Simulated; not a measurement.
# Optical response of a layer of ZnBr2 (model structure)

Wanted: the polarisability per area and the absorbance of a ZnBr2 (model structure) sheet. The structure is a model built here, which may or may not match a known phase.

Main program and level: unnamed code; DFT, PBE, plane-wave PAW, default files, scalar-relativistic, independent-particle optical response without local fields.

## (1) Set-up

The cell holds 3 atoms: 2 Br and 1 Zn. Its edges and angles: a = 3.718 Å, b = 3.718 Å, c = 29.575 Å, α = 90.0°, β = 90.0°, γ = 60.0°. All Mn replaced by Zn in a single layer of MnBr2. Vacuum lies along c. The height across the vacuum is the one that the program set for its solve, not the one typed.

## (2) Relaxation

Spectra hang on bond lengths, so the cell is first brought to its minimum.

This step: DFT, PBE, plane-wave PAW, default files, scalar-relativistic, relaxation.

Input file input.yaml:

```yaml
crystal:
  lattice:
    - [3.71808924, 0.0, 0.0]
    - [1.85904461, 3.21995973, 0.0]
    - [0.0, 0.0, 19.00877751]
  atoms:
    - { symbol: Br, position: [0.66666667, 0.66666667, 0.42405312] }
    - { symbol: Br, position: [0.33333333, 0.33333333, 0.57594688] }
    - { symbol: Zn, position: [0.0, 0.0, 0.5] }
  periodic: [true, true, false]
kpoints:
  mp_grid: { grid: [8, 8, 1] }
scf:
  occupations: { method: fermi_dirac, width: 0.05 }
hamiltonian:
  xc: pbe
  pseudopotentials: { kind: paw }
output:
  forces: true
  stress: true
relax:
  f_tol: 0.02
  max_steps: 50
  cell: {}
```

Run with:

```console
> dft run input.yaml --threads 4 --pin off --max-ram 8192MiB --backend cpu --events-out ev --progress --plain --runs-dir out
```

Numbers of over 12 decimals in the logs are rounded to 6 here.

What it wrote:

```text
Warning: crystal.periodic: the lattice vector that does not repeat stood 0.000° off the slab's normal, 19.009 Å along it as the deck builds it. The run solves the slab on a vector along the normal, 29.575 Å long, with every atom where it was (on the deck's vector they left 16.12 Å outside them, and the widest stretch free of ions among them is 1.44 Å). A fractional position that the run reports is one of the run's ce [...]
crystal.periodic: the lattice vector that does not repeat stood 0.000° off the slab's normal, 19.009 Å along it as the deck builds it. The run solves the slab on a vector along the normal, 29.575 Å long, with every atom where it was (on the deck's vector they left 16.12 Å outside them, and the widest stretch free of ions among them is 1.44 Å). A fractional position that the run reports is one of the run's cell, which [...]
Engine: dft, x86_64-unknown-linux-gnu
Pseudopotentials: kind: paw
Pseudopotential: Br, paw, valence charge 7, recommended cutoff 420 eV (normal), Br.paw
Pseudopotential: Zn, paw, valence charge 12, recommended cutoff 420 eV (normal), Zn.paw
Functional definition: PBE
  parameter kappa = 0.804
  parameter beta = 0.066725
  exchange = pbe_x(kappa = kappa, mu = beta*pi^2/3)
  correlation = pbe_c(beta = beta)
Crystal: 3 atoms, lattice volume = 354.070 Å³
Basis set: ecut = 420 eV, 6927 PW (Γ), exchange–correlation on 50×50×400 points (8 copies of the dense FFT grid, shifted against one another)
Bands: 17, of which v1, the nominal top of the filled ones, is band 13 counted from 1 (12 counted from 0)
Symmetry: 12 space group operations
Space group: P-3m1 (ITA 164), of the structure as read, at distance tolerance 7.1e-5 Å
k-points: 10 of 64
Non-local potential: Br, projectors of the file, l = 0: 2, l = 1: 2, l = 2: 2
Non-local potential: Zn, projectors of the file, l = 0: 2, l = 1: 2, l = 2: 3, l = 3: 1
PAW form: soft (Blöchl's): semilocal exchange-correlation on the pseudo side does not see the compensation charge
PAW one-centre angular grid: Br, 110 points (default); XC on 64 Gauss nodes
PAW one-centre angular grid: Zn, 590 points (default); XC on 64 Gauss nodes
Initial density: superposition of atomic densities (neutral atoms: chi_scale 0, normalization atom), corrected by the library's trained network
Initial wavefunctions: pseudopotential atomic-orbital guess
Functional: x = pbe(κ = 0.804, μ = 0.219515), c = pbe(β = 0.066725)
SCF iter   1: F=—  HF=-8887.794018 eV  |F-HF|=—  |Δ(HF+E_count)|=         —  Δρ=5.61e-4  dr2=1.49e-3  ethr=1.77e-3  ⟨swp⟩=15.5  Hψ=1745  notcnv=0
preconditioner: auto → none  [insulator: Δε(μ)=3.607 eV  Ē_g=11.671 eV  σ=0.050 eV  W_gap=1.00  n_scr=16 (ndim 8)  ℏωp=10.1 eV  f_vac=0.770  D(μ)=0.00/eV (n_scr^D=0)  ε∞_Penn≈1.7]
SCF iter   2: F=—  HF=-8887.796654 eV  |F-HF|=—  |Δ(HF+E_count)|=   2.64e-3  Δρ=3.63e-4  dr2=1.39e-3  ethr=5.72e-6  ⟨swp⟩=3.5  Hψ=582  notcnv=0
SCF iter   3: F=—  HF=-8887.796402 eV  |F-HF|=—  |Δ(HF+E_count)|=   2.52e-4  Δρ=2.16e-4  dr2=1.13e-4  ethr=5.36e-6  ⟨swp⟩=2.6  Hψ=269  notcnv=0
SCF iter   4: F=—  HF=-8887.796736 eV  |F-HF|=—  |Δ(HF+E_count)|=   3.33e-4  Δρ=1.21e-4  dr2=7.58e-5  ethr=4.35e-7  ⟨swp⟩=3.3  Hψ=478  notcnv=0
SCF iter   5: F=—  HF=-8887.796677 eV  |F-HF|=—  |Δ(HF+E_count)|=   5.86e-5  Δρ=3.26e-5  dr2=7.55e-6  ethr=2.91e-7  ⟨swp⟩=2.3  Hψ=282  notcnv=0
SCF iter   6: F=—  HF=-8887.796680 eV  |F-HF|=—  |Δ(HF+E_count)|=   2.51e-6  Δρ=7.66e-6  dr2=2.53e-7  ethr=2.90e-8  ⟨swp⟩=2.8  Hψ=344  notcnv=0
SCF iter   7: F=-8887.796681 eV  HF=-8887.796681 eV  |F-HF|=3.18e-10  |Δ(HF+E_count)|=   1.16e-6  Δρ=2.64e-6  dr2=3.26e-8  ethr=3.85e-10  ⟨swp⟩=6.9  Hψ=890  notcnv=0
SCF 1 converged in 7 iterations: F = -8887.796681 eV  dr2 = 3.26e-8
  greatest PAW one-centre occupation: 0.990 electrons in one spin orbital (limit 2), on the Zn atom at site 2 (counted from 0), in its partial waves of l = 2
relax step   1: F+E_penalty+E_count = -8887.79668074 eV  Δ(F+E_penalty+E_count) = +0.000e0 eV  max|allowed force component| = 5.006e-1 eV/Å  Δτ_max = 0.0000 Å  P = +2.145 N/m  Ω = 354.070 Å³  fix = [c, alpha, beta]  reactions: c +0.000 N/m  (7 SCF iters, dr2 threshold 1.00e-7 eV, accepted)
Crystal: 3 atoms, lattice volume = 358.941 Å³
Basis set: ecut = 420 eV, 7047 PW (Γ), exchange–correlation on 50×50×400 points (8 copies of the dense FFT grid, shifted against one another)
Initial density: handed on by an earlier stage of this run
Initial wavefunctions: those handed on with the density
iter 1 solved again at ethr=5.19e-5 eV; its pass at ethr=3.10e-3 eV (dr2=1.35e-2 eV) is discarded
SCF iter   1: F=—  HF=-8887.834982 eV  |F-HF|=—  |Δ(HF+E_count)|=         —  Δρ=1.44e-3  dr2=1.20e-2  ethr=5.19e-5  ⟨swp⟩=2.5  Hψ=1460  notcnv=0
preconditioner: auto → none  [insulator: Δε(μ)=3.377 eV  Ē_g=11.398 eV  σ=0.050 eV  W_gap=1.00  n_scr=16 (ndim 8)  ℏωp=10.0 eV  f_vac=0.763  D(μ)=0.00/eV (n_scr^D=0)  ε∞_Penn≈1.8]
SCF iter   2: F=—  HF=-8887.832805 eV  |F-HF|=—  |Δ(HF+E_count)|=   2.18e-3  Δρ=7.06e-4  dr2=3.55e-3  ethr=4.62e-5  ⟨swp⟩=2.1  Hψ=271  notcnv=0
SCF iter   3: F=—  HF=-8887.832080 eV  |F-HF|=—  |Δ(HF+E_count)|=   7.25e-4  Δρ=3.64e-4  dr2=5.21e-4  ethr=1.37e-5  ⟨swp⟩=2.3  Hψ=286  notcnv=0
SCF iter   4: F=—  HF=-8887.832056 eV  |F-HF|=—  |Δ(HF+E_count)|=   2.43e-5  Δρ=1.43e-4  dr2=6.35e-5  ethr=2.00e-6  ⟨swp⟩=2.6  Hψ=280  notcnv=0
SCF iter   5: F=—  HF=-8887.832030 eV  |F-HF|=—  |Δ(HF+E_count)|=   2.55e-5  Δρ=3.68e-5  dr2=4.79e-6  ethr=2.44e-7  ⟨swp⟩=2.8  Hψ=323  notcnv=0
SCF iter   6: F=—  HF=-8887.832029 eV  |F-HF|=—  |Δ(HF+E_count)|=   9.20e-7  Δρ=1.04e-5  dr2=3.04e-7  ethr=1.84e-8  ⟨swp⟩=2.9  Hψ=326  notcnv=0
SCF iter   7: F=-8887.832029 eV  HF=-8887.832029 eV  |F-HF|=4.38e-9  |Δ(HF+E_count)|=   1.39e-7  Δρ=2.26e-6  dr2=1.10e-8  ethr=1.15e-9  ⟨swp⟩=6.8  Hψ=867  notcnv=0
SCF 2 converged in 7 iterations: F = -8887.832029 eV  dr2 = 1.10e-8
  greatest PAW one-centre occupation: 0.989 electrons in one spin orbital (limit 2), on the Zn atom at site 2 (counted from 0), in its partial waves of l = 2
relax step   2: F+E_penalty+E_count = -8887.83202914 eV  Δ(F+E_penalty+E_count) = -3.535e-2 eV  max|allowed force component| = 2.265e-1 eV/Å  Δτ_max = 0.0946 Å  P = +0.386 N/m  Ω = 358.941 Å³  energy of the carried Pulay correction = -2.989e-4 eV  fix = [c, alpha, beta]  reactions: c +0.000 N/m  (7 SCF iters, dr2 threshold 3.00e-7 eV, accepted)
Crystal: 3 atoms, lattice volume = 364.715 Å³
Basis set: ecut = 420 eV, 7155 PW (Γ), exchange–correlation on 50×50×400 points (8 copies of the dense FFT grid, shifted against one another)
iter 1 solved again at ethr=7.56e-6 eV; its pass at ethr=3.10e-3 eV (dr2=1.96e-3 eV) is discarded
SCF iter   1: F=—  HF=-8887.847060 eV  |F-HF|=—  |Δ(HF+E_count)|=         —  Δρ=6.78e-4  dr2=2.23e-3  ethr=7.56e-6  ⟨swp⟩=3.4  Hψ=1506  notcnv=0
preconditioner: auto → none  [insulator: Δε(μ)=3.439 eV  Ē_g=11.463 eV  σ=0.050 eV  W_gap=1.00  n_scr=16 (ndim 8)  ℏωp=9.9 eV  f_vac=0.767  D(μ)=0.00/eV (n_scr^D=0)  ε∞_Penn≈1.7]
SCF iter   2: F=—  HF=-8887.846535 eV  |F-HF|=—  |Δ(HF+E_count)|=   5.25e-4  Δρ=2.93e-4  dr2=4.92e-4  ethr=7.56e-6  ⟨swp⟩=2.1  Hψ=235  notcnv=0
SCF iter   3: F=—  HF=-8887.846449 eV  |F-HF|=—  |Δ(HF+E_count)|=   8.55e-5  Δρ=1.49e-4  dr2=1.49e-4  ethr=1.89e-6  ⟨swp⟩=3.6  Hψ=340  notcnv=0
SCF iter   4: F=—  HF=-8887.846391 eV  |F-HF|=—  |Δ(HF+E_count)|=   5.80e-5  Δρ=5.36e-5  dr2=5.92e-6  ethr=5.75e-7  ⟨swp⟩=2.3  Hψ=299  notcnv=0
SCF iter   5: F=—  HF=-8887.846390 eV  |F-HF|=—  |Δ(HF+E_count)|=   1.46e-6  Δρ=2.35e-5  dr2=1.00e-6  ethr=2.28e-8  ⟨swp⟩=2.9  Hψ=333  notcnv=0
SCF iter   6: F=-8887.846390 eV  HF=-8887.846390 eV  |F-HF|=9.25e-9  |Δ(HF+E_count)|=   6.86e-8  Δρ=4.29e-6  dr2=3.83e-8  ethr=1.15e-9  ⟨swp⟩=6.8  Hψ=868  notcnv=0
SCF 3 converged in 6 iterations: F = -8887.846390 eV  dr2 = 3.83e-8
relax step   3: F+E_penalty+E_count = -8887.84638979 eV  Δ(F+E_penalty+E_count) = -1.436e-2 eV  max|allowed force component| = 3.085e-2 eV/Å  Δτ_max = 0.0413 Å  P = +0.287 N/m  Ω = 364.715 Å³  energy of the carried Pulay correction = -6.479e-4 eV  fix = [c, alpha, beta]  reactions: c +0.000 N/m  (6 SCF iters, dr2 threshold 3.00e-7 eV, accepted)
[...]
relax step   4: F+E_penalty+E_count = -8887.84794158 eV  Δ(F+E_penalty+E_count) = -1.552e-3 eV  max|allowed force component| = 1.007e-2 eV/Å  Δτ_max = 0.0135 Å  P = +0.085 N/m  Ω = 368.570 Å³  energy of the carried Pulay correction = -8.779e-4 eV  fix = [c, alpha, beta]  reactions: c +0.000 N/m  (5 SCF iters, dr2 threshold 1.24e-7 eV, accepted)
[...]
relax step   5: F+E_penalty+E_count = -8887.84797397 eV  Δ(F+E_penalty+E_count) = -3.239e-5 eV  max|allowed force component| = 6.385e-4 eV/Å  Δτ_max = 0.0000 Å  P = +0.007 N/m  Ω = 369.433 Å³  energy of the carried Pulay correction = -9.290e-4 eV  fix = [c, alpha, beta]  reactions: c +0.000 N/m  (5 SCF iters, dr2 threshold 1.08e-8 eV, accepted)
Basis set: ecut = 420 eV, 7263 PW (Γ), exchange–correlation on 54×54×400 points (8 copies of the dense FFT grid, shifted against one another)
Initial wavefunctions: pseudopotential atomic-orbital guess (no wavefunctions were taken with the density)
iter 1 solved again at ethr=1.06e-5 eV; its pass at ethr=3.10e-3 eV (dr2=2.75e-3 eV) is discarded
SCF iter   1: F=—  HF=-8887.845064 eV  |F-HF|=—  |Δ(HF+E_count)|=         —  Δρ=1.42e-4  dr2=2.09e-6  ethr=1.06e-5  ⟨swp⟩=3.4  Hψ=2175  notcnv=0
eigensolver tolerance schedule: the retry pair's looser diagonalisation over-reported the residual by 1317.28 of it (diagonalisation noise at an unbounded share of the residual, at the tolerance the schedule requests for it); recorded, not acted on — ethr = c·dr2/N_el stays at c = 1.0e-1
preconditioner: auto → none  [insulator: Δε(μ)=3.482 eV  Ē_g=11.437 eV  σ=0.050 eV  W_gap=1.00  n_scr=16 (ndim 8)  ℏωp=9.9 eV  f_vac=0.767  D(μ)=0.00/eV (n_scr^D=0)  ε∞_Penn≈1.7]
SCF iter   2: F=—  HF=-8887.847527 eV  |F-HF|=—  |Δ(HF+E_count)|=   2.46e-3  Δρ=7.58e-5  dr2=1.84e-6  ethr=8.02e-9  ⟨swp⟩=5.0  Hψ=630  notcnv=0
SCF iter   3: F=—  HF=-8887.848543 eV  |F-HF|=—  |Δ(HF+E_count)|=   1.02e-3  Δρ=2.55e-5  dr2=4.38e-7  ethr=7.06e-9  ⟨swp⟩=2.2  Hψ=302  notcnv=0
SCF iter   4: F=—  HF=-8887.848758 eV  |F-HF|=—  |Δ(HF+E_count)|=   2.15e-4  Δρ=5.20e-6  dr2=3.84e-8  ethr=1.68e-9  ⟨swp⟩=3.2  Hψ=362  notcnv=0
SCF iter   5: F=—  HF=-8887.848773 eV  |F-HF|=—  |Δ(HF+E_count)|=   1.56e-5  Δρ=2.01e-6  dr2=1.59e-9  ethr=1.48e-10  ⟨swp⟩=3.0  Hψ=339  notcnv=0
SCF iter   6: F=—  HF=-8887.848779 eV  |F-HF|=—  |Δ(HF+E_count)|=   5.32e-6  Δρ=4.98e-7  dr2=1.89e-10  ethr=6.11e-12  ⟨swp⟩=3.5  Hψ=377  notcnv=0
SCF iter   7: F=-8887.848780 eV  HF=-8887.848780 eV  |F-HF|=7.70e-8  |Δ(HF+E_count)|=   7.58e-7  Δρ=9.89e-8  dr2=9.58e-12  ethr=1.00e-12  ⟨swp⟩=7.6  Hψ=1271  notcnv=0
SCF 6 converged in 7 iterations: F = -8887.848780 eV  dr2 = 9.58e-12
relax step   6: F+E_penalty+E_count = -8887.84877965 eV  Δ(F+E_penalty+E_count) = -8.057e-4 eV  max|allowed force component| = 1.030e-3 eV/Å  Δτ_max = 0.0000 Å  P = +0.000 N/m  Ω = 369.433 Å³  fix = [c, alpha, beta]  reactions: c +0.000 N/m  stress off target by 4.99e-4 N/m on what of the cell is left free  SCF on the basis re-selected at this cell (its energy is not comparable with the rows above)  (7 SCF iters)
basis re-selected at this cell: Δ(F+E_penalty+E_count) = -8.057e-4 eV, ΔP = -0.006 N/m vs the last step (what re-selecting the basis moved, of the pressure what is left beyond the Pulay correction that the steps carried, after the strain that the cell walked since its last selection, with what the two solves' SCF thresholds leave and, on support functions, any second-order correction that the steps lacked; it is no measure of the basis error at this ecutwfc). The dense FFT grid was sized anew with the basis: this SCF ran on 27×27×200 points, the steps before it on 25×25×200, so part of this shift can come from that change (see relax.cell in the input reference). [rest of the remark cut]
SCF converged after 7 iterations
Free energy (F): -8887.848780 eV
Harris-Foulkes:  -8887.848780 eV  (|F-HF|=7.70e-8)
Internal energy: -8887.848780 eV  (E = F + TS)
E sigma→0 (E₀):  -8887.848780 eV
Fermi energy:    -5.312635 eV
--- Per-component energies (eV) ---
  E_band       = -310.098080
  E_kinetic    = 396.106921
  E_local      = -31740.901332  (includes V_loc(G=0)·N_el)
  E_nonlocal   = 759.255393
  E_hartree    = 15479.950728
  E_xc         = -663.772811
  E_vxc        = -256.073899  (∫ρ·V_xc dr)
  E_paw        = -6326.060248  (= ΣΔE_a)
  E_vpaw       = -428.386365  (= ΣTr[D̂ρ^β])
  E_aug_tail   = -0.000355  (compensation charges beyond the density's cutoff)
  E_ewald      = 13207.572926
  E_smearing   = -0.000000  (= −TS)
  E_closure    = 0.000000  (closes the sum)
  Σ components = -8887.848780   (vs F -8887.848780, Δ=0.00e0)
--- Forces (eV/Å), atoms counted from 1 ---
  atom   1  Br    -0.00000000    -0.00000000     0.00102969
  atom   2  Br     0.00000000     0.00000000    -0.00102969
  atom   3  Zn    -0.00000000    -0.00000000     0.00000000
  max |Σ_I F_I| component: 3.70e-17 eV/Å
--- 2D stress c σ (N/m, compression-positive) ---
        0.000499       0.000000       0.000000
        0.000000       0.000499      -0.000000
        0.000000      -0.000000       0.000000
  P = ½ c Tr σ = 0.0005 N/m
--- Relaxed structure (5 steps of the walk, 5 accepted, 1 SCFs on fresh bases) ---
  F+E_penalty+E_count = -8887.84877965 eV   max|allowed force component| = 1.030e-3 eV/Å   (the final SCF, on the basis selected at the relaxed cell)
  cell:  # Å, volume = 369.4334 Å³
    - [3.797896, 5.897427952228229e-9, 0]
    - [1.898948, 3.289075, 0]
    - [0, 0, 29.574629]
  atoms:
    - { symbol: Br, position: [0.666667, 0.666667, 0.271207] }
    - { symbol: Br, position: [0.333333, 0.333333, 0.371532] }
    - { symbol: Zn, position: [0, 0, 0.321370] }
```

Wall time 6.7 s (4 threads of Intel Xeon Platinum 8488C (Sapphire Rapids), shared host); peak memory 0.69 GiB.

With the open boundary the program solves in a cell lengthened to 29.6 Å along the normal; volumes below are of that cell.

Step by step:

| step | energy less that of the first step (eV) | largest force component (eV/Å) | volume (Å³) |
| --- | --- | --- | --- |
| 1 | 0.0000 | 0.5006 | 354.07 |
| 2 | -0.0353 | 0.2265 | 358.94 |
| 3 | -0.0497 | 0.0308 | 364.71 |
| 4 | -0.0513 | 0.0101 | 368.57 |
| 5 | -0.0513 | 0.0006 | 369.43 |
| 6* | -0.0521 | 0.0010 | 369.43 |

Relaxation steps marked * repeat the geometry before them on a plane-wave basis chosen anew for their cell, so energy and pressure can jump there.

The run keeps the 12 symmetry operations that it works with, so distortions that break them were not tested.

| cell as run | before | after | change |
| --- | --- | --- | --- |
| a (Å) | 3.718 | 3.798 | +2.1 % |
| b (Å) | 3.718 | 3.798 | +2.1 % |

The atoms that moved most (Å, along periodic axes as changes of fractional coordinates times the final cell, across vacuum about the mean position):

| atom | dx | dy | dz | length |
| --- | --- | --- | --- | --- |
| Br2 | 0.000 | 0.000 | 0.040 | 0.040 |
| Br1 | 0.000 | 0.000 | -0.040 | 0.040 |

Final coordinates:

```xyz
3
Lattice="3.7979 0.0000 0.0000 1.8989 3.2891 0.0000 0.0000 0.0000 29.5746" Properties=species:S:1:pos:R:3
Br    3.7979    2.1927    8.0209
Br    1.8989    1.0964   10.9879
Zn    0.0000    0.0000    9.5044
```

The relaxation ends with a largest force component of 0.0010 eV/Å.

[end of part 1 of 2]

[Logs are printed without paths, hosts, clocks, repeated set-up lines and the standing remarks that a program may print on its own settings, such as how far it seeks lower states.]

[Hosts, paths, dates, database ids (printed as entryN), source tags and the programs' standing remarks are cut or masked in the printed files.]
